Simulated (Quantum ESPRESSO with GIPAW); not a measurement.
# From a shielding tensor to span, skew and asymmetry: 19F in NaMgSO4F

A GIPAW calculation (PBEsol, plane-wave PAW, Quantum ESPRESSO with GIPAW in a patched development version; no macroscopic shape term) gives this shielding tensor, in ppm and Cartesian axes, for one F site of NaMgSO4F (atom 7; bound to Mg2Na; site symmetry 2):

```
    337.38        0.00      -13.37
      0.00      338.91        0.00
    -11.95        0.00      358.87
```

The cell is the C2/c form of a database entry, atoms relaxed, static and at 0 K.

To turn shieldings into shifts, lines fitted to measured solids are used. 19F: δ = (90.6 − σ) / 1.258, zero at CFCl3, fitted to 14 measured values, from BaF2, BaLiF3, CdF2, InF3, K3YF6, KF, LiF, MgF2 and NaF and others, with a scatter of 7.1 ppm r.m.s. (CaF2 and ScF3 fall off this line, as semilocal functionals put their cations' empty d or f shells too low, and are left out), on σ without the shape term. Kinds of site that fitted badly were split off after the misses were seen, so the scatter is that of the points kept.

**Task.** Find the isotropic shielding, the principal values, span and skew, and the reduced anisotropy and asymmetry, and turn them into shifts.

1. The isotropic value is a third of the trace: (337.38 + 338.91 + 358.87) / 3 = 345.1 ppm.

2. Line positions depend to first order on the symmetric part alone, (σ + σᵀ)/2. The antisymmetric part, at most 0.7 ppm here, drops out. Less the isotropic value, the symmetric part is

```
     -7.67        0.00      -12.66
      0.00       -6.14        0.00
    -12.66        0.00       13.82
```

3. For this traceless matrix D, let p = tr(D²)/6 = 101.3 and q = det(D)/2 = 818.0. With φ = arccos(q / p^(3/2)) / 3 = 12.23°, the eigenvalues are 2√p cos(φ + 120°·m): 19.7, -6.1 and -13.5. So σ11 = 331.5, σ22 = 338.9 and σ33 = 364.7 ppm.

4. Span Ω = σ33 − σ11 = 33.2 ppm. Skew κ = 3(σ_iso − σ22)/Ω = 0.55.

5. In the Haeberlen order, zz is the value farthest from σ_iso (364.7), yy the nearest (338.9). The reduced anisotropy is σ_zz − σ_iso = 19.7 ppm and η = (σ_yy − σ_xx)/(σ_zz − σ_iso) = 0.38.

6. On the shift scale δ = (90.6 − σ) / 1.258: δ_iso = -202.4 ppm, δ11 = -191.6, δ22 = -197.5, δ33 = -218.0 ppm. From the shielding alone, a static powder pattern of a rigid site has its edges at δ11 and δ33 and its peak at δ22; dipolar couplings among these abundant spins would blur it. The line's scatter, 7.1 ppm, is the least error to expect on δ_iso. The slope was fitted to isotropic values, so its use on principal values is an assumption.

Measured cost of this study's runs, whether or not they are used above (PBEsol, NaMgSO4F, 16 atoms, k-mesh 3×3×2, cutoff 75 Ry), all on 4 MPI ranks of Arm Neoverse V1, shared host:

| program | run | wall time |
| --- | --- | --- |
| Quantum ESPRESSO's pw.x | SCF | 3.1 min |
| Quantum ESPRESSO's gipaw.x | NMR shieldings | 35 min |

Each time is that of one step. Some steps read the files of earlier runs, which need not all be listed here.

[Banner, clock, file and message-heading lines were taken out of the pw.x and gipaw.x logs.]

[Logs are printed without paths, hosts, clocks, repeated set-up lines and the standing remarks that a program may print on its own settings, such as how far it seeks lower states.]

[Hosts, paths, dates, database ids (printed as entryN), source tags and the programs' standing remarks are cut or masked in the printed files.]

[This study's Quantum ESPRESSO runs used a patched development version (8.0dev).]
